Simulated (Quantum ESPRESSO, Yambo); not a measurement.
Planning a run of Yambo 5.3.0 on BeTe (F-43m). The input:

```
HF_and_locXC
gw0
dyson
ppa
em1d
rim_cut
RandQpts= 1000000
RandGvec= 1 RL
EXXRLvcs= 88 Ry
VXCRLvcs= 352 Ry
Chimod= "HARTREE"
% BndsRnXp
 1 | 117 |
%
NGsBlkXp= 14.5 Ry
% LongDrXp
 1 | 1 | 1 |
%
% GbndRnge
 1 | 117 |
%
DysSolver= "n"
ExtendOut
PPAPntXp= 27.21138 eV
% QPkrange
 1 | 8 | 11 | 18 |
%
GfnQPdb= "E < ./gw3_fix/ndb.QP"
```

```sh
OMP_NUM_THREADS=1 mpirun -n 4 yambo -F gw4.in -J gw4,gw1_W -C gw4 > gw4.log
```

The stored states that it reads are on a 4×4×4 mesh. The structure is cubic, space group F-43m (No. 216). Conventional cell: a = 5.663 Å, b = 5.663 Å, c = 5.663 Å, α = 90.00°, β = 90.00°, γ = 90.00°. Be has 4 Te at 2.45 Å nearest. Te has 4 Be at 2.45 Å nearest. Farther neighbours and most contacts between anions are not listed.

How long will it take on 4 MPI ranks of Arm Neoverse V2, shared host, and how much memory?

It took 6.2 min; on shared hardware allow 3.1 min to 12 min. Peak host memory was 1.7 GiB.

The screening grows as filled bands × empty bands × pairs of k points, times the square of the screening basis for the matrix.

[Paths, hosts, dates, memory and timing lines, banners, echoed tables and standing remarks are left out of the program output.]

[Logs are printed without paths, hosts, clocks, repeated set-up lines and the standing remarks that a program may print on its own settings, such as how far it seeks lower states.]

[Runs of the session that timed out or met a known fault of the program may be left out.]

[Hosts, paths, dates, database ids (printed as entryN), source tags and the programs' standing remarks are cut or masked in the printed files.]

[This study's Quantum ESPRESSO runs used version 7.5.]
